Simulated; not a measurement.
## Optical spectrum of WSeS (model structure), level by level

Aim: to see which settings the spectrum of WSeS (model structure) depends on, and what each costs. The structure is a model built here, which may or may not match a known phase.

Program: an electronic-structure code. Level of theory: DFT, PBE, plane-wave PAW, default files, scalar-relativistic, independent-particle optical response without local fields. Results are calculated unless marked as measured.

In doubt: masses and optical values from hybrid runs of this build are listed as unsure, which bears on optical spectra.

## Step 1: Starting point

The cell holds 3 atoms: 1 W, 1 Se and 1 S. Its edges and angles: a = 3.299 Å, b = 3.299 Å, c = 30.264 Å, α = 90.0°, β = 90.0°, γ = 120.0°. The S of the upper face replaced by Se in a single layer of WS2. Vacuum lies along c. The height across the vacuum is the one that the program set for its solve, not the one typed.

## Step 2: Relaxation

Spectra hang on bond lengths, so the cell is first brought to its minimum.

This step: DFT, PBE, plane-wave PAW, default files, scalar-relativistic, relaxation.

File input.yaml:

```yaml
crystal:
  lattice:
    - [3.2990472, 0.0, 0.0]
    - [-1.6495236, 2.85705868, 0.0]
    - [0.0, 0.0, 19.11892362]
  atoms:
    - { symbol: W, position: [0.66666667, 0.33333333, 0.5] }
    - { symbol: Se, position: [0.0, 0.0, 0.58452647] }
    - { symbol: S, position: [0.0, 0.0, 0.41547353] }
  periodic: [true, true, false]
kpoints:
  mp_grid: { grid: [9, 9, 1] }
scf:
  occupations: { method: fermi_dirac, width: 0.05 }
hamiltonian:
  xc: pbe
  pseudopotentials: { kind: paw }
output:
  forces: true
  stress: true
relax:
  f_tol: 0.02
  max_steps: 50
  cell: {}
```

Started as:

```console
$ dft run input.yaml --threads 4 --pin off --max-ram 8192MiB --backend cpu --events-out ev --progress --plain --runs-dir out
```

Numbers of over 12 decimals in the logs are rounded to 6 here.

Log:

```text
[...]
F+E_penalty+E_count = -16758.01820626 eV   max|allowed force component| = 7.987e-3 eV/Å   (the final SCF, on the basis selected at the relaxed cell)
  cell:  # Å, volume = 277.1361 Å³
    - [3.251745, 0, 0]
    - [-1.625873, 2.816094, 0]
    - [0, 0, 30.264220]
  atoms:
    - { symbol: W, position: [0.666667, 0.333333, 0.313933] }
    - { symbol: Se, position: [4.934324549294137e-17, -4.7287277120297695e-17, 0.370540] }
    - { symbol: S, position: [4.934324549294137e-17, -4.7287277120297695e-17, 0.263127] }
[key lines of the parts left out:]
SCF converged after 7 iterations
Free energy (F): -16758.018206 eV
Fermi energy:    -4.570284 eV
P = ½ c Tr σ = 0.0312 N/m
```

Run time: 12 s. Hardware: 4 threads of Intel Xeon Platinum 8375C at 2.90GHz (Ice Lake), shared host; peak memory 0.65 GiB; 42 s of CPU time.

With the open boundary the program solves in a cell lengthened to 30.3 Å along the normal; volumes below are of that cell.

The steps of the relaxation:

```tsv
step	energy less that of the first step (eV)	largest force component (eV/Å)	volume (Å³)
1	0.0000	2.4922	285.26
2	-0.0762	1.6429	274.92
3	-0.1278	0.0886	278.02
4	-0.1284	0.0272	277.38
5	-0.1284	0.0081	277.14
6*	-0.1281	0.0080	277.14
```

Relaxation steps marked * repeat the geometry before them on a plane-wave basis chosen anew for their cell, so energy and pressure can jump there.

Forces are held to the 6 operations that the run works with; a distortion that breaks them can't arise in this run.

```tsv
cell as run	before	after	change
a (Å)	3.299	3.252	-1.4 %
b (Å)	3.299	3.252	-1.4 %
```

The atoms that moved most (Å, along periodic axes as changes of fractional coordinates times the final cell, across vacuum about the mean position):

```tsv
atom	dx	dy	dz	length
W1	0.000	0.000	-0.059	0.059
Se2	0.000	0.000	0.039	0.039
S3	0.000	0.000	0.020	0.020
```

The relaxed structure:

```
W Se S
1.0
     3.25175    0.00000    0.00000
    -1.62587    2.81609    0.00000
     0.00000    0.00000   30.26422
W Se S
1 1 1
Direct
  0.66667 0.33333 0.31393
  0.00000 0.00000 0.37054
  0.00000 0.00000 0.26313
```

The relaxation ends with a largest force component of 0.0080 eV/Å.

## Step 3: Spectrum

With the density converged, the vertical transitions are summed over the zone.

This step: DFT, PBE, plane-wave PAW, default files, scalar-relativistic, independent-particle optical response without local fields.

File input.yaml:

```yaml
crystal:
  lattice:
    - [3.2517451307, 0.0, 0.0]
    - [-1.6258725654, 2.8160938898, 0.0]
    - [0.0, 0.0, 30.2642204952]
  atoms:
    - { symbol: W, position: [0.6666666667, 0.3333333333, 0.3139329017] }
    - { symbol: Se, position: [0.0, 0.0, 0.3705404012] }
    - { symbol: S, position: [0.0, 0.0, 0.2631270305] }
  periodic: [true, true, false]
kpoints:
  mp_grid: { grid: [9, 9, 1] }
scf:
  occupations: { method: fixed }
hamiltonian:
  xc: pbe
  pseudopotentials: { kind: paw }
output:
  optics:
    e_range: [0, 20]
    de: 0.05
    sigma: 0.15
    nscf_kmesh: { grid: [18, 18, 1] }
    bands: { spectra_wanted_up_to: 20 }
```

Log:

```text
[...]
Crystal: 3 atoms, lattice volume = 277.136 Å³
Basis set: ecut = 420 eV, 5525 PW (Γ)
Bands: 22, of which v1, the nominal top of the filled ones, is band 18 counted from 1 (17 counted from 0)
[...]
k-points: 12 of 81 (time reversal used)
[...]
SCF 1 converged in 12 iterations: F = -16758.018195 eV  dr2 = 2.20e-12
[...]
SCF converged after 12 iterations
Free energy (F): -16758.018195 eV
[...]
Fermi energy:    -5.423079 eV
[...]
(head of the table of spectra)
# eps_inf(xx yy zz) = 3.968738 3.968738 2.566729
# eps_inf_bands = all
# eps_inf_summed_bands(xx yy zz) = 3.960641 3.960641 2.559131
# eps_inf_completed(xx yy zz) = 3.968738 3.968738 2.566729
# k_sum = mesh_cells
# eps2_relative_error = 0.0007
# eps_inf_relative_error = 0.0039
# f_sum_n_eff(xx yy zz) = 23.478267 23.478267 23.588907 of n_electrons = 36.000000
# f_sum_n_eff_momentum_only(xx yy zz) = 22.122934 22.122934 22.205612
# n_bands = 101
# n_bands_set_by = photon_energy
# valid_up_to_ev = 27.842592
# evaluated_top_ev = 106.150000
# all_electron_strengths = true
# band_completion = completed
# lanczos_steps = 5
# wanted_up_to_ev = 20.000000
# change_inside_cells = 0.0003 (estimated)
```

The job ended after 56 s (4 threads; peak memory 1.7 GiB).

Numbers from this step:

| Property | Result |
| --- | --- |
| static polarisability along x | 7.150 Å |
| onset (0.5 % absorbance, or the direct gap if higher) | 1.700 eV |
| strongest absorbance peak | 4.035 eV |
| peak absorbance | 19.90 % |
| least direct gap on the mesh | 1.700 eV |
| bands summed | 101 |
| spectra valid up to | 27.84 eV |
| program's estimate of the k-sum error in Im epsilon | 0.07 % |
| electrons in the f-sum | 23.48 |

The absorbance of the free sheet, E ∥ x or y has structure finer than the step of the table below, so its rows give means over 0.5 eV, whole bins alone (the curve runs from 0 to 20 eV). Peaks (eV: height): 3.05: 18.8, 4.05: 19.9, 5.35: 17.4, 6.40: 17.9, 7.00: 16.6, 8.20: 11.0, 10.85: 14.7.

Table of absorbance of the free sheet, E ∥ x or y by photon energy; means over each step:

photon energy (eV), absorbance of the free sheet, E ∥ x or y (%) and a bar:
```
      1.0        0.0 
      1.5        0.6 #
      2.0        4.2 #######
      2.5       11.8 ###################
      3.0       17.3 ############################
      3.5       15.1 #########################
      4.0       18.3 ##############################
      4.5       16.5 ###########################
      5.0       14.0 #######################
      5.5       16.5 ###########################
      6.0       15.2 #########################
      6.5       16.2 ###########################
      7.0       14.7 ########################
      7.5        8.9 ###############
      8.0       10.4 #################
      8.5        9.2 ###############
      9.0        9.9 ################
      9.5       11.5 ###################
     10.0       12.2 ####################
     10.5       13.2 ######################
     11.0       13.8 #######################
     11.5       11.7 ###################
     12.0       10.5 #################
     12.5       10.8 ##################
     13.0        9.5 ################
     13.5        7.8 #############
     14.0        7.8 #############
     14.5        7.4 ############
     15.0        6.3 ##########
     15.5        6.2 ##########
     16.0        5.6 #########
     16.5        4.6 ########
     17.0        4.6 ########
     17.5        3.7 ######
     18.0        3.1 #####
     18.5        2.4 ####
     19.0        2.1 ####
     19.5        2.1 ###
```

## Step 4: Sum at the mesh points, 16×16×1

Without k·p interpolation the sum runs over the mesh points alone, as most programs do it; it is cheaper and noisier.

input.yaml, as its differences from that of step 3:

```diff
@@ -22,3 +22,4 @@
     sigma: 0.15
-    nscf_kmesh: { grid: [18, 18, 1] }
+    nscf_kmesh: { grid: [16, 16, 1] }
+    kdotp_interpolation: "off"
     bands: { spectra_wanted_up_to: 20 }
```

Log:

```text
[...]
Crystal: 3 atoms, lattice volume = 277.136 Å³
Basis set: ecut = 420 eV, 5525 PW (Γ)
Bands: 22, of which v1, the nominal top of the filled ones, is band 18 counted from 1 (17 counted from 0)
[...]
k-points: 12 of 81 (time reversal used)
[...]
SCF 1 converged in 12 iterations: F = -16758.018195 eV  dr2 = 2.20e-12
[...]
SCF converged after 12 iterations
Free energy (F): -16758.018195 eV
[...]
Fermi energy:    -5.423079 eV
[...]
(head of the table of spectra)
# eps_inf(xx yy zz) = 3.968218 3.968218 2.566737
# eps_inf_bands = all
# eps_inf_summed_bands(xx yy zz) = 3.960127 3.960127 2.559146
# eps_inf_completed(xx yy zz) = 3.968218 3.968218 2.566737
# k_sum = mesh_points (output.optics.kdotp_interpolation: off)
# eps_inf_relative_error = 0.0025
# f_sum_n_eff(xx yy zz) = 23.471496 23.471496 23.583385 of n_electrons = 36.000000
# f_sum_n_eff_momentum_only(xx yy zz) = 22.124299 22.124299 22.205910
# n_bands = 101
# n_bands_set_by = photon_energy
# valid_up_to_ev = 27.970307
# evaluated_top_ev = 105.700000
# all_electron_strengths = true
# band_completion = completed
# lanczos_steps = 5
# wanted_up_to_ev = 20.000000
```

Run time: 30 s. Hardware: 4 threads; peak memory 1.2 GiB; 1.9 min of CPU time.

This step gave:

```
static polarisability along x : 7.149 Å
least direct gap on the mesh  : 1.826 eV
spectra valid up to           : 27.97 eV
electrons in the f-sum        : 23.47
```

The sum runs over mesh points 0.14 Å⁻¹ apart with no interpolation, so peaks are partly noise of the mesh and static values carry its error.

The absorbance of the free sheet has structure finer than the step of the table below, so its rows give means over 0.5 eV, whole bins alone (the curve runs from 0 to 20 eV). Peaks (eV: height): base run 3.05: 18.8, 4.05: 19.9, 5.35: 17.4, 6.40: 17.9, 7.00: 16.6, 8.20: 11.0, 10.85: 14.7; sum at the mesh points, 16×16×1 3.05: 18.7, 4.25: 19.8, 5.35: 19.2, 6.45: 18.0, 7.05: 17.6, 7.95: 11.2, 10.85: 15.9.

The runs together. The absorbance of the free sheet by photon energy; means over each step:

```tsv
photon energy (eV)	base run (%)	sum at the mesh points, 16×16×1 (%)
1.0	0	0
1.5	0.627	0.560
2.0	4.16	4.09
2.5	11.8	11.9
3.0	17.3	17.4
3.5	15.1	15.2
4.0	18.3	17.9
4.5	16.5	16.2
5.0	14.0	14.0
5.5	16.5	16.7
6.0	15.2	15.4
6.5	16.2	16.1
7.0	14.7	14.8
7.5	8.88	8.51
8.0	10.4	10.6
8.5	9.20	9.27
9.0	9.94	9.72
9.5	11.5	11.8
10.0	12.2	12.1
10.5	13.2	12.9
11.0	13.8	14.0
11.5	11.7	11.8
12.0	10.5	10.7
12.5	10.8	10.3
13.0	9.45	9.55
13.5	7.84	7.90
14.0	7.83	7.82
14.5	7.36	7.43
15.0	6.28	6.28
15.5	6.19	6.10
16.0	5.56	5.65
16.5	4.64	4.51
17.0	4.57	4.69
17.5	3.73	3.69
18.0	3.14	3.14
18.5	2.43	2.41
19.0	2.15	2.15
19.5	2.12	2.15
```

The static polarisability stays at 7.15 Å and the least direct gap goes from 1.70 to 1.83 eV, in 55 % of the base run's time.

## Step 5: Hybrid HSE06

A hybrid functional mixes in exact exchange, which opens the gap towards quasiparticle values at a higher cost.

This step: DFT, HSE06, plane-wave PAW, default files, scalar-relativistic, independent-particle optical response without local fields.

input.yaml, as its differences from that of step 4:

```diff
@@ -11,7 +11,8 @@
 kpoints:
-  mp_grid: { grid: [9, 9, 1] }
+  mp_grid: { grid: [5, 5, 1] }
 scf:
   occupations: { method: fixed }
+  n_extra_bands: 16
 hamiltonian:
-  xc: pbe
+  xc: hse06
   pseudopotentials: { kind: paw }
@@ -22,4 +23,3 @@
     sigma: 0.15
-    nscf_kmesh: { grid: [16, 16, 1] }
-    kdotp_interpolation: "off"
-    bands: { spectra_wanted_up_to: 20 }
+    nscf_kmesh: { grid: [9, 9, 1] }
+    bands: scf
```

Log:

```text
[...]
Crystal: 3 atoms, lattice volume = 277.136 Å³
Basis set: ecut = 420 eV, 5525 PW (Γ)
Bands: 34, of which v1, the nominal top of the filled ones, is band 18 counted from 1 (17 counted from 0)
[...]
k-points: 5 of 25 (time reversal used)
[...]
SCF 4 converged in 4 iterations: F = -16760.991008 eV  dr2 = 7.08e-12
[...]
Free energy (F): -16760.991008 eV
[...]
Fermi energy:    -5.910088 eV
[...]
(head of the table of spectra)
# eps_inf(xx yy zz) = 3.282092 3.282092 2.235052
# eps_inf_bands = summed_by_request
# eps_inf_summed_bands(xx yy zz) = 3.282092 3.282092 2.235052
# k_sum = mesh_points (a hybrid's exchange is known at the k-points alone)
# f_sum_n_eff(xx yy zz) = 20.876578 20.876578 20.935771 of n_electrons = 36.000000
# f_sum_n_eff_momentum_only(xx yy zz) = 15.768132 15.768132 15.808729
# n_bands = 34
# valid_up_to_ev = 7.799061
# loss_band_truncation_warned_of = loss_summed_bands_xx loss_summed_bands_yy loss_summed_bands_zz
# evaluated_top_ev = 91.250000
# all_electron_strengths = true
```

Run time: 9.2 min. Hardware: 4 threads; peak memory 2.8 GiB.

Numbers from this step:

| Item | Value |
| --- | --- |
| static polarisability along x | 5.496 Å |
| least direct gap on the mesh | 2.160 eV |
| bands summed | 34 |
| spectra valid up to | 7.799 eV |
| electrons in the f-sum | 20.88 |

The sum runs over mesh points 0.25 Å⁻¹ apart with no interpolation, so peaks are partly noise of the mesh and static values carry its error.

The runs together. The absorbance of the free sheet by photon energy; read off at these points:

```tsv
photon energy (eV)	base run (%)	hybrid HSE06 (%)
1.0	0	0
2.0	4.30	2.05
3.0	18.2	14.5
4.0	19.8	9.49
5.0	13.0	14.8
5.4	17.1	17.2
5.6	16.0	22.2
6.0	15.1	15.1
6.4	17.9	15.7
6.6	15.4	22.9
7.0	16.6	10.8
8.0	10.4	-
9.0	9.78	-
10.0	12.2	-
11.0	14.1	-
12.0	10.2	-
13.0	9.62	-
14.0	7.73	-
15.0	6.29	-
16.0	5.44	-
17.0	4.75	-
18.0	3.09	-
19.0	2.06	-
20.0	1.99	-
```

The static polarisability goes from 7.15 to 5.50 Å and the least direct gap goes from 1.70 to 2.16 eV, at 9.9 times the base run's time. Part of this change is the error of a sum at mesh points without interpolation, not the method.

## Step 6: One more variant

In this try the input is made faulty on purpose, to show what that does.

This step: DFT, PBE, plane-wave PAW, default files, scalar-relativistic, independent-particle optical response without local fields.

input.yaml, as its differences from that of step 5:

```diff
@@ -11,8 +11,8 @@
 kpoints:
-  mp_grid: { grid: [5, 5, 1] }
+  mp_grid: { grid: [9, 9, 1] }
 scf:
   occupations: { method: fixed }
-  n_extra_bands: 16
+  max_iter: 100
 hamiltonian:
-  xc: hse06
+  xc: pbe
   pseudopotentials: { kind: paw }
@@ -23,3 +23,5 @@
     sigma: 0.15
-    nscf_kmesh: { grid: [9, 9, 1] }
-    bands: scf
+    nscf_kmesh: { grid: [18, 18, 1] }
+    bands: { spectra_wanted_up_to: 20 }
+basis:
+  ecutrho_ratio: 1
```

Log:

```text
Warning: basis.ecutrho_ratio = 1 (ecutrho = 420 eV) is below the records' recommended 1680 eV
settings of this run that can trade accuracy for cost: basis.ecutrho_ratio < 4. Do not mix this run's numbers with those of runs without the same settings; the input reference describes each key
[...]
Crystal: 3 atoms, lattice volume = 277.136 Å³
Basis set: ecut = 420 eV, 5525 PW (Γ)
Bands: 22, of which v1, the nominal top of the filled ones, is band 18 counted from 1 (17 counted from 0)
Symmetry: 6 space group operations
[...]
k-points: 12 of 81 (time reversal used)
[...]
SCF iter   1: F=—  HF=-16759.769435 eV  |F-HF|=—  |Δ(HF+E_count)|=         —  Δρ=4.04e-3  dr2=1.09e-1  ethr=1.77e-3  ⟨swp⟩=7.2  Hψ=1349  notcnv=0  defer=20
[...]
SCF iter  13: F=-16759.774603 eV  HF=-16759.774603 eV  |F-HF|=0.00e0  |Δ(HF+E_count)|=  1.46e-11  Δρ=3.26e-8  dr2=3.95e-12  ethr=1.00e-12  ⟨swp⟩=10.6  Hψ=1293  notcnv=0
SCF 1 converged in 13 iterations: F = -16759.774603 eV  dr2 = 3.95e-12
[...]
NSCF: frozen V_eff on 37 k-points
[...]
output.optics: what the bands over the 106 summed would add to eps1, eps2 and the energy-loss function is held between a lower and an upper bound (5 Lanczos steps). eps1, eps2 and their loss function (loss_summed_bands) are given on every row as the summed bands alone make them. Along an axis, on a row where the two bounds hold the loss function to about 1 % of the greater of itself and 0.5 % of |1/eps|, its cell (loss_completed) is given, with the completed eps1 and eps2 that it is formed of (a cell that is left empty reads nan in the table and null in the record). The two bounds hold it so along every axis on all 401 rows up to 20.000 eV. [rest of the remark cut]
SCF converged after 13 iterations
Free energy (F): -16759.774603 eV
[...]
Internal energy: -16759.774603 eV  (E = F + TS)
E sigma→0 (E₀):  -16759.774603 eV
Fermi energy:    -5.424162 eV
[...]
--- Band table (eV; the first three rows and the last of 12) ---
  k-point 0: bands = [... 14 lower, -7.6735, -6.6822, -6.6822, -5.4941, -2.5017, -2.5017, -2.2914, -2.2914]
  k-point 1: bands = [... 14 lower, -7.9562, -6.9288, -6.7482, -5.5871, -2.9186, -2.6595, -2.5330, -2.1312]
  k-point 2: bands = [... 14 lower, -7.9304, -7.1152, -7.0658, -6.0638, -3.3802, -2.8743, -2.4769, -1.5139]
  k-point 11: bands = [... 14 lower, -9.2295, -8.7149, -7.7342, -5.4242, -3.7216, -2.2836, -1.6693, -0.1812]
[...]
```

Elapsed: 50 s, on 4 threads; peak memory 1.7 GiB.

The column dr2 measures how far the density is from self-consistency, as an energy; F and HF (Harris–Foulkes) agree once it is small.

The run finished. A setting was moved off its sound value on purpose, so it serves as a test and not as the result.

The fault put into the input: a density cutoff under four times the waves' (basis.ecutrho_ratio = 1).

The cure is to go back to the base run's input.

The static polarisability goes from 7.15 to 7.08 Å, the least direct gap stays at 1.70 eV, the onset stays at 1.70 eV and the strongest peak goes from 4.04 to 4.09 eV, at about the same cost.

The absorbance of the free sheet has structure finer than the step of the table below, so its rows give means over 1 eV, whole bins alone (the curve runs from 0 to 20 eV). Peaks (eV: height): sound run 3.0: 18.8, 4.0: 19.9, 5.3: 17.4, 6.4: 17.9, 7.0: 16.6, 8.2: 11.0, 10.8: 14.7; this run 3.0: 18.3, 4.1: 20.1, 5.4: 17.5, 6.5: 17.7, 8.2: 10.9, 10.7: 14.4.

The runs together. The absorbance of the free sheet by photon energy; means over each step:

```tsv
photon energy (eV)	sound run (%)	this run (%)
1	0.00536	0.00500
2	4.32	4.33
3	16.6	16.2
4	17.0	16.7
5	15.2	15.1
6	15.9	15.9
7	13.3	13.8
8	10.0	10.1
9	9.97	10.1
10	12.2	12.1
11	13.3	13.1
12	10.7	11.0
13	9.53	9.46
14	7.81	7.84
15	6.36	6.35
16	5.56	5.56
17	4.38	4.43
18	3.08	3.07
19	2.22	2.29
```

[end of part 1 of 2]

[Logs are printed without paths, hosts, clocks, repeated set-up lines and the standing remarks that a program may print on its own settings, such as how far it seeks lower states.]

[Hosts, paths, dates, database ids (printed as entryN), source tags and the programs' standing remarks are cut or masked in the printed files.]
